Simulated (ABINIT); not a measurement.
## CaF2 (Fluorite): G0W0 in ABINIT against the k mesh

How does the gap of CaF2 (Fluorite) converge in the k mesh?

Method: LDA and many-body steps on it, plane waves, in ABINIT 10.8.3.

## (1) The structure

The structure is cubic, space group Fm-3m (No. 225). The conventional cell has a = 5.462 Å, b = 5.462 Å, c = 5.462 Å, α = 90.00°, β = 90.00°, γ = 90.00°. Nearest to Ca lie 8 F at 2.37 Å. Nearest to F lie 4 Ca at 2.37 Å. Farther neighbours and most contacts between anions are not listed.

The cell and positions come from the Crystallography Open Database and are kept as given unless a step says otherwise.

## (2) Empty states on the mesh, 4×4×4 mesh, 86 bands

This step: ABINIT 10.8.3; DFT, LDA, plane waves, norm-conserving pseudopotentials.

The sums over transitions need many empty states on a uniform mesh; this step solves for them.

The input, run.abi:

```
acell 3*1.0 Angstrom
rprim 
  0.000000000000 2.731000000000 2.731000000000
  2.731000000000 0.000000000000 2.731000000000
  2.731000000000 2.731000000000 -0.000000000000
ntypat 2
znucl 20 9
natom 3
typat 1 2 2
xred 
  0.000000000000 0.000000000000 0.000000000000
  0.250000000000 0.250000000000 0.250000000000
  0.750000000000 0.750000000000 0.750000000000
pp_dirpath "pseudos"
pseudos "Ca.upf, F.upf"
ecut 36
ngkpt 4 4 4
nshiftk 1
shiftk 0 0 0
kptopt 1
chksymbreak 0
irdden 1
istwfk *1
nband 86
prtvol 0
optdriver 6
gwr_task "HDIAGO"
paral_kgb 0
occopt 1
indata_prefix "in"
outdata_prefix "out"
tmpdata_prefix "tmp"
```

Run with:

```sh
> OMP_NUM_THREADS=1 mpirun -n 4 abinit run.abi > log
```

Numbers of over 12 decimals in the logs are rounded to 6 here.

The program printed:

```text
.Version 10.8.3 of ABINIT. v10.8.2 released Aug 2026.

 Symmetries : space group Fm -3 m (#225); Bravais cF (face-center cubic)
[... echo of the input left out ...]
== DATASET  1 ==================================================================
-   mpi_nproc: 4, omp_nthreads: 1 (-1 if OMP is not activated)

--- !DatasetInfo
iteration_state: {dtset: 1, }
dimensions: {natom: 3, nkpt: 8, mband: 86, nsppol: 1, nspinor: 1, nspden: 1, mpw: 2874, }
cutoff_energies: {ecut:  36.0, pawecutdg:  -1.0, }
[...]
Indirect band gap semiconductor
 Fundamental gap:     6.948 (eV)
   VBM:     0.748 (eV) at k: [ 5.0000E-01,  5.0000E-01,  0.0000E+00]
   CBM:     7.696 (eV) at k: [ 0.0000E+00,  0.0000E+00,  0.0000E+00]
 Direct gap:         7.206 (eV) at k: [ 0.0000E+00,  0.0000E+00,  0.0000E+00]

== END DATASET(S) ==============================================================
================================================================================

 -outvars: echo values of variables after computation  --------
           etotal      0.0000000000E+00
            nband          86
             nkpt           8
          spgroup         225
 [... the other variables as echoed above ...]

 Calculation completed.
```

Wall time 41 s (4 MPI ranks of Arm Neoverse V1, shared host); peak memory 2 GiB; 2.7 min of CPU time.

Numbers from this step:

```
gap                                                           : 6.948 eV
k of the valence top                                          : 0.5, 0.5, 0
k of the conduction bottom                                    : 0, 0, 0
least direct gap                                              : 7.206 eV
k points computed                                             : 8
lowest point of the top converged band, above the valence top : 73.3676 eV
```

On this mesh the gap is 6.948 eV.

The density comes from a self-consistent run that is not shown.

## (3) Empty states on the mesh, 2×2×2 mesh, 32 bands

Edit run.abi of step 2 so:

```diff
@@ -16,3 +16,3 @@
 ecut 36
-ngkpt 4 4 4
+ngkpt 2 2 2
 nshiftk 1
@@ -21,10 +21,10 @@
 chksymbreak 0
+iscf -2
 irdden 1
 istwfk *1
-nband 86
+nband 32
+nbdbuf 4
+tolwfr 1e-09
+nstep 60
 prtvol 0
-optdriver 6
-gwr_task "HDIAGO"
-paral_kgb 0
-occopt 1
 indata_prefix "in"
```

The program printed:

```text
.Version 10.8.3 of ABINIT. v10.8.2 released Aug 2026.

 Symmetries : space group Fm -3 m (#225); Bravais cF (face-center cubic)
[... echo of the input left out ...]
== DATASET  1 ==================================================================
-   mpi_nproc: 4, omp_nthreads: 1 (-1 if OMP is not activated)
-    --> not optimal distribution: autoparal keyword recommended in input file <--

--- !DatasetInfo
iteration_state: {dtset: 1, }
dimensions: {natom: 3, nkpt: 3, mband: 32, nsppol: 1, nspinor: 1, nspden: 1, mpw: 2874, }
cutoff_energies: {ecut:  36.0, pawecutdg:  -1.0, }
[...]
0.43939    0.43939    0.63485    0.63485    0.63485    0.85000    0.88703    0.88703
   0.95356    0.95356    0.95356    1.02255    1.02255    1.02255    1.24436    1.32130
 prteigrs : prtvol=0 or 1, do not print more k-points.

== END DATASET(S) ==============================================================
================================================================================

 -outvars: echo values of variables after computation  --------
            nband          32
             nkpt           3
          spgroup         225
 [... the other variables as echoed above ...]

 Calculation completed.
```

Wall time 3.5 s (4 MPI ranks); peak memory 0.24 GiB.

Numbers from this step:

```yaml
gap: 6.948 eV
k_of_the_valence_top: 0.5, 0.5, 0
k_of_the_conduction_bottom: 0, 0, 0
least_direct_gap: 7.206 eV
k_points_computed: 3
lowest_point_of_the_top_converged_band_above_the_valence_top: 27.08 eV
```

On this mesh the gap is 6.948 eV.

## (4) Empty states on the mesh, 6×6×6 mesh, 32 bands

Edit run.abi of step 3 so:

```diff
@@ -16,3 +16,3 @@
 ecut 36
-ngkpt 2 2 2
+ngkpt 6 6 6
 nshiftk 1
```

The program printed:

```text
.Version 10.8.3 of ABINIT. v10.8.2 released Aug 2026.

 Symmetries : space group Fm -3 m (#225); Bravais cF (face-center cubic)
[... echo of the input left out ...]
== DATASET  1 ==================================================================
-   mpi_nproc: 4, omp_nthreads: 1 (-1 if OMP is not activated)

--- !DatasetInfo
iteration_state: {dtset: 1, }
dimensions: {natom: 3, nkpt: 16, mband: 32, nsppol: 1, nspinor: 1, nspden: 1, mpw: 2874, }
cutoff_energies: {ecut:  36.0, pawecutdg:  -1.0, }
[...]
0.43939    0.43939    0.63485    0.63485    0.63485    0.85000    0.88703    0.88703
   0.95356    0.95356    0.95356    1.02255    1.02255    1.02255    1.24436    1.32130
 prteigrs : prtvol=0 or 1, do not print more k-points.

== END DATASET(S) ==============================================================
================================================================================

 -outvars: echo values of variables after computation  --------
            nband          32
             nkpt          16
          spgroup         225
 [... the other variables as echoed above ...]

 Calculation completed.
```

It took 8 s on 4 MPI ranks; peak memory 0.26 GiB; 32 s of CPU time.

This step gave:

```yaml
gap: 6.948 eV
k_of_the_valence_top: 0.5, 0.5, 0
k_of_the_conduction_bottom: 0, 0, 0
least_direct_gap: 7.206 eV
k_points_computed: 16
lowest_point_of_the_top_converged_band_above_the_valence_top: 26.67 eV
```

On this mesh the gap is 6.948 eV.

## (5) Screening, 2×2×2 mesh, 28 bands, screening to 106.1 eV

The RPA dielectric matrix is built and inverted for each q.

This step: RPA screening on LDA, plane waves, norm-conserving pseudopotentials.

Edit run.abi of step 4 so:

```diff
@@ -16,3 +16,3 @@
 ecut 36
-ngkpt 6 6 6
+ngkpt 2 2 2
 nshiftk 1
@@ -21,10 +21,11 @@
 chksymbreak 0
-iscf -2
-irdden 1
 istwfk *1
-nband 32
-nbdbuf 4
-tolwfr 1e-09
-nstep 60
-prtvol 0
+occopt 1
+irdwfk 1
+optdriver 3
+nband 28
+ecuteps 3.9
+inclvkb 2
+awtr 1
+symchi 1
 indata_prefix "in"
```

The program printed:

```text
.Version 10.8.3 of ABINIT. v10.8.2 released Aug 2026.

 Symmetries : space group Fm -3 m (#225); Bravais cF (face-center cubic)
[... echo of the input left out ...]
== DATASET  1 ==================================================================
-   mpi_nproc: 4, omp_nthreads: 1 (-1 if OMP is not activated)

--- !DatasetInfo
iteration_state: {dtset: 1, }
dimensions: {natom: 3, nkpt: 3, mband: 28, nsppol: 1, nspinor: 1, nspden: 1, mpw: 2874, }
cutoff_energies: {ecut:  36.0, pawecutdg:  -1.0, }
electrons: {nelect:   2.40000000E+01, charge:   0.00000000E+00, occopt:   1.00000000E+00, tsmear:   1.00000000E-02, }

 SCREENING: Calculation of the susceptibility and dielectric matrices

 Based on a program developped by R.W. Godby, V. Olevano, G. Onida, and L. Reining.
 Incorporated in ABINIT by V. Olevano, G.-M. Rignanese, and M. Torrent.
.Using double precision arithmetic ; gwpc =  8

[... cell and pseudopotentials left out ...]
--------------------------------------------------------------------------------

 ==== K-mesh for the wavefunctions ====
 Number of points in the irreducible wedge :     3
[... list of points left out ...]
 Together with 48 symmetry operations and time-reversal symmetry
 yields     8 points in the full Brillouin Zone.

 ==== Q-mesh for the screening function ====
 Number of points in the irreducible wedge :     3
[... list of points left out ...]
 Together with 48 symmetry operations and time-reversal symmetry
 yields     8 points in the full Brillouin Zone.

 setmesh: FFT mesh size selected  =    25x   25x   25
          total number of points  =        15625

 vcoul_init : cutoff-mode = AUXILIARY_FUNCTION
 q-points for optical limit:   1
     1)      0.000010    0.000020    0.000030

- screening: taking advantage of time-reversal symmetry
- Maximum band index for partially occupied states nbvw = 12
- Remaining bands to be divided among processors   nbcw = 16
- Number of bands treated by each node ~4

 Number of electrons calculated from density =   24.0000; Expected =   24.0000
 average of density, n =  0.087301
 r_s =    1.3984
 omega_plasma =   28.5013 [eV]

 calculating chi0 at frequencies [eV] :
  1    0.000000E+00    0.000000E+00
  2    0.000000E+00    2.850135E+01

--------------------------------------------------------------------------------
  q-point number  1        q = ( 0.000000, 0.000000, 0.000000) [r.l.u.]
--------------------------------------------------------------------------------
[... chi0 elements left out ...]
 For q-point:  0.000010 0.000020 0.000030
  dielectric constant =   2.2506
  dielectric constant without local fields =   2.4019

  Average fulfillment of the sum rule on Im[epsilon] for q-point    1 :     21.51  [%]
[... wings left out ...]
  q-point number  2        q = ( 0.500000, 0.000000, 0.000000) [r.l.u.]
--------------------------------------------------------------------------------
[... chi0 elements left out ...]
  Average fulfillment of the sum rule on Im[epsilon] for q-point    2 :     32.64  [%]

 [... 1 further q-points ...]
```

The job ended after 2.5 s (4 MPI ranks; peak memory 0.1 GiB; 9.5 s of CPU time).

This step gave:

```
ε∞ with local fields, on this mesh, along the program's q direction : 2.251
the same without local fields                                       : 2.402
plasma frequency                                                    : 28.50 eV
plane waves in the screening matrix                                 : 113
```

Local fields lower ε∞ by 6 %. On a Γ-centred mesh this coarse the value itself is usually too large, while a short band sum pulls it down.

## (6) 2×2×2

This step: G0W0 on LDA, plane waves, norm-conserving pseudopotentials.

Edit run.abi of step 5 so:

```diff
@@ -24,8 +24,17 @@
 irdwfk 1
-optdriver 3
+optdriver 4
 nband 28
+gwcalctyp 0
+ecutsigx 36
+symsigma 1
+nkptgw 2
+kptgw 
+  0.5000000000 0.5000000000 0.0000000000
+  0.0000000000 0.0000000000 0.0000000000
+bdgw 
+  10 14
+  10 15
 ecuteps 3.9
-inclvkb 2
-awtr 1
-symchi 1
+irdscr 1
+ppmodel 1
 indata_prefix "in"
```

The program printed:

```text
.Version 10.8.3 of ABINIT. v10.8.2 released Aug 2026.

 Symmetries : space group Fm -3 m (#225); Bravais cF (face-center cubic)
[... echo of the input left out ...]
== DATASET  1 ==================================================================
-   mpi_nproc: 4, omp_nthreads: 1 (-1 if OMP is not activated)

--- !DatasetInfo
iteration_state: {dtset: 1, }
dimensions: {natom: 3, nkpt: 3, mband: 28, nsppol: 1, nspinor: 1, nspden: 1, mpw: 2874, }
cutoff_energies: {ecut:  36.0, pawecutdg:  -1.0, }
electrons: {nelect:   2.40000000E+01, charge:   0.00000000E+00, occopt:   1.00000000E+00, tsmear:   1.00000000E-02, }

 SIGMA: Calculation of the GW corrections

 Based on a program developped by R.W. Godby, V. Olevano, G. Onida, and L. Reining.
 Incorporated in ABINIT by V. Olevano, G.-M. Rignanese, and M. Torrent.
.Using double precision arithmetic ; gwpc =  8

[... cell and pseudopotentials left out ...]
--------------------------------------------------------------------------------

 ==== K-mesh for the wavefunctions ====
 Number of points in the irreducible wedge :     3
[... list of points left out ...]
 Together with 48 symmetry operations and time-reversal symmetry
 yields     8 points in the full Brillouin Zone.

 ==== Q-mesh for screening function ====
 Number of points in the irreducible wedge :     3
[... list of points left out ...]
 Together with 48 symmetry operations and time-reversal symmetry
 yields     8 points in the full Brillouin Zone.

 vcoul_init : cutoff-mode = AUXILIARY_FUNCTION
 q-points for optical limit:   1
     1)      0.000010    0.000020    0.000030
 setmesh: FFT mesh size selected  =    40x   40x   40
          total number of points  =        64000

 Number of electrons calculated from density =   24.0000; Expected =   24.0000
 average of density, n =  0.087301
 r_s =    1.3984
 omega_plasma =   28.5013 [eV]

 === KS Band Gaps ===
  >>>> For spin  1
   Minimum direct gap =   7.2058 [eV], located at k-point      :   0.0000  0.0000  0.0000
   Fundamental gap    =   6.9483 [eV], Top of valence bands at :   0.5000  0.5000  0.0000
                                       Bottom of conduction at :   0.0000  0.0000  0.0000
 SIGMA fundamental parameters:
 PLASMON POLE MODEL  1
 number of plane-waves for SigmaX                 2741
 number of plane-waves for SigmaC and W            113
 number of plane-waves for wavefunctions          2741
 number of bands                                    28
 number of independent spin polarizations            1
 number of spinorial components                      1
 number of k-points in IBZ                           3
 number of q-points in IBZ                           3
 number of symmetry operations                      48
 number of k-points in BZ                            8
 number of q-points in BZ                            8
 number of frequencies for dSigma/dE                 9
 frequency step for dSigma/dE [eV]                0.25
 number of omega for Sigma on real axis              0
 max omega for Sigma on real axis  [eV]           0.00
 zcut for avoiding poles [eV]                     0.10

 EPSILON^-1 parameters (SCR file):
 dimension of the eps^-1 matrix on file            113
 dimension of the eps^-1 matrix used               113
 number of plane-waves for wavefunctions          2741
 number of bands                                    28
 number of q-points in IBZ                           3
 number of frequencies                               2
 number of real frequencies                          1
 number of imag frequencies                          1

 matrix elements of self-energy operator (all in [eV])

 Perturbative Calculation

--- !SelfEnergy_ee
iteration_state: {dtset: 1, }
kpoint     : [   0.500,    0.500,    0.000, ]
spin       : 1
KS_gap     :    7.900
QP_gap     :   12.790
Delta_QP_KS:    4.890
data: !SigmaeeData |
     Band     E0 <VxcDFT>   SigX SigC(E0)      Z dSigC/dE  Sig(E)    E-E0       E
       10   0.379 -22.255 -29.186   5.177   0.817  -0.224 -23.688  -1.433  -1.055
       11   0.379 -22.255 -29.186   5.177   0.817  -0.224 -23.688  -1.433  -1.055
       12   0.748 -22.838 -29.863   5.245   0.815  -0.227 -24.289  -1.451  -0.703
       13   8.648 -13.443  -7.246  -2.284   0.879  -0.138 -10.004   3.439  12.087
       14  10.204 -15.963  -8.239  -2.594   0.877  -0.140 -11.462   4.501  14.705

--- !SelfEnergy_ee
iteration_state: {dtset: 1, }
kpoint     : [   0.000,    0.000,    0.000, ]
spin       : 1
KS_gap     :    7.206
QP_gap     :   11.020
Delta_QP_KS:    3.815
data: !SigmaeeData |
     Band     E0 <VxcDFT>   SigX SigC(E0)      Z dSigC/dE  Sig(E)    E-E0       E
       10   0.490 -22.416 -29.460   5.207   0.815  -0.226 -23.915  -1.499  -1.008
       11   0.490 -22.416 -29.460   5.207   0.815  -0.226 -23.915  -1.499  -1.008
       12   0.490 -22.416 -29.460   5.207   0.815  -0.226 -23.915  -1.499  -1.008
       13   7.696 -10.128  -5.038  -2.498   0.894  -0.119  -7.812   2.316  10.012
       14   9.815 -14.786  -7.052  -2.672   0.877  -0.140 -10.345   4.441  14.256
       15   9.815 -14.786  -7.052  -2.672   0.877  -0.140 -10.345   4.441  14.256

== END DATASET(S) ==============================================================
================================================================================

 -outvars: echo values of variables after computation  --------
           etotal      0.0000000000E+00
            nband          28
             nkpt           3
          spgroup         225
 [... the other variables as echoed above ...]

 Calculation completed.
```

Wall time 2.6 s (4 MPI ranks); peak memory 0.12 GiB.

This step gave:

| Property | Result |
| --- | --- |
| G0W0 gap on the points computed | 10.71 eV |
| starting gap on the mesh | 6.948 eV |
| k of the valence top | 0.5, 0.5, 0 |
| k of the conduction bottom | 0, 0, 0 |
| Z at the valence top | 0.815 |
| Z at the conduction bottom | 0.894 |
| least direct G0W0 gap on the computed points | 11.02 eV |

## (7) Screening, 4×4×4 mesh, 28 bands, screening to 106.1 eV

This step: RPA screening on LDA, plane waves, norm-conserving pseudopotentials.

Edit run.abi of step 6 so:

```diff
@@ -16,3 +16,3 @@
 ecut 36
-ngkpt 2 2 2
+ngkpt 4 4 4
 nshiftk 1
@@ -24,17 +24,8 @@
 irdwfk 1
-optdriver 4
+optdriver 3
 nband 28
-gwcalctyp 0
-ecutsigx 36
-symsigma 1
-nkptgw 2
-kptgw 
-  0.5000000000 0.5000000000 0.0000000000
-  0.0000000000 0.0000000000 0.0000000000
-bdgw 
-  10 14
-  10 15
 ecuteps 3.9
-irdscr 1
-ppmodel 1
+inclvkb 2
+awtr 1
+symchi 1
 indata_prefix "in"
```

The program printed:

```text
.Version 10.8.3 of ABINIT. v10.8.2 released Aug 2026.

 Symmetries : space group Fm -3 m (#225); Bravais cF (face-center cubic)
[... echo of the input left out ...]
== DATASET  1 ==================================================================
-   mpi_nproc: 4, omp_nthreads: 1 (-1 if OMP is not activated)

--- !DatasetInfo
iteration_state: {dtset: 1, }
dimensions: {natom: 3, nkpt: 8, mband: 28, nsppol: 1, nspinor: 1, nspden: 1, mpw: 2874, }
cutoff_energies: {ecut:  36.0, pawecutdg:  -1.0, }
electrons: {nelect:   2.40000000E+01, charge:   0.00000000E+00, occopt:   1.00000000E+00, tsmear:   1.00000000E-02, }

 SCREENING: Calculation of the susceptibility and dielectric matrices

 Based on a program developped by R.W. Godby, V. Olevano, G. Onida, and L. Reining.
 Incorporated in ABINIT by V. Olevano, G.-M. Rignanese, and M. Torrent.
.Using double precision arithmetic ; gwpc =  8

[... cell and pseudopotentials left out ...]
--------------------------------------------------------------------------------

 ==== K-mesh for the wavefunctions ====
 Number of points in the irreducible wedge :     8
[... list of points left out ...]
 Together with 48 symmetry operations and time-reversal symmetry
 yields    64 points in the full Brillouin Zone.

 ==== Q-mesh for the screening function ====
 Number of points in the irreducible wedge :     8
[... list of points left out ...]
 Together with 48 symmetry operations and time-reversal symmetry
 yields    64 points in the full Brillouin Zone.

 setmesh: FFT mesh size selected  =    25x   25x   25
          total number of points  =        15625

 vcoul_init : cutoff-mode = AUXILIARY_FUNCTION
 q-points for optical limit:   1
     1)      0.000010    0.000020    0.000030

- screening: taking advantage of time-reversal symmetry
- Maximum band index for partially occupied states nbvw = 12
- Remaining bands to be divided among processors   nbcw = 16
- Number of bands treated by each node ~4

 Number of electrons calculated from density =   24.0000; Expected =   24.0000
 average of density, n =  0.087301
 r_s =    1.3984
 omega_plasma =   28.5013 [eV]

 calculating chi0 at frequencies [eV] :
  1    0.000000E+00    0.000000E+00
  2    0.000000E+00    2.850135E+01

--------------------------------------------------------------------------------
  q-point number  1        q = ( 0.000000, 0.000000, 0.000000) [r.l.u.]
--------------------------------------------------------------------------------
[... chi0 elements left out ...]
 For q-point:  0.000010 0.000020 0.000030
  dielectric constant =   2.1841
  dielectric constant without local fields =   2.3339

  Average fulfillment of the sum rule on Im[epsilon] for q-point    1 :     21.43  [%]
[... wings left out ...]
  q-point number  2        q = ( 0.250000, 0.000000, 0.000000) [r.l.u.]
--------------------------------------------------------------------------------
[... chi0 elements left out ...]
  Average fulfillment of the sum rule on Im[epsilon] for q-point    2 :     40.00  [%]

 [... 6 further q-points ...]
```

Elapsed: 4.6 s, on 4 MPI ranks; peak memory 0.46 GiB; 18 s of CPU time.

This step gave:

| Property | Result |
| --- | --- |
| ε∞ with local fields, on this mesh, along the program's q direction | 2.184 |
| the same without local fields | 2.334 |
| plasma frequency | 28.50 eV |
| plane waves in the screening matrix | 113 |

[end of part 1 of 2]

[Paths, hosts, dates, memory and timing lines, banners, echoed tables and standing remarks are left out of the program output.]

[Logs are printed without paths, hosts, clocks, repeated set-up lines and the standing remarks that a program may print on its own settings, such as how far it seeks lower states.]

[Runs of the session that timed out or met a known fault of the program may be left out.]

[Hosts, paths, dates, database ids (printed as entryN), source tags and the programs' standing remarks are cut or masked in the printed files.]

[G0W0 gaps are taken among the corrected bands and points alone; a level outside them can change the order at an edge.]

[Where the unnamed code stands beside ABINIT at settings called matched, ABINIT's density can come from a denser mesh and the files from another edition; pairs whose starting gaps differed by over 0.03 eV were left out, so agreement reads better than it is.]
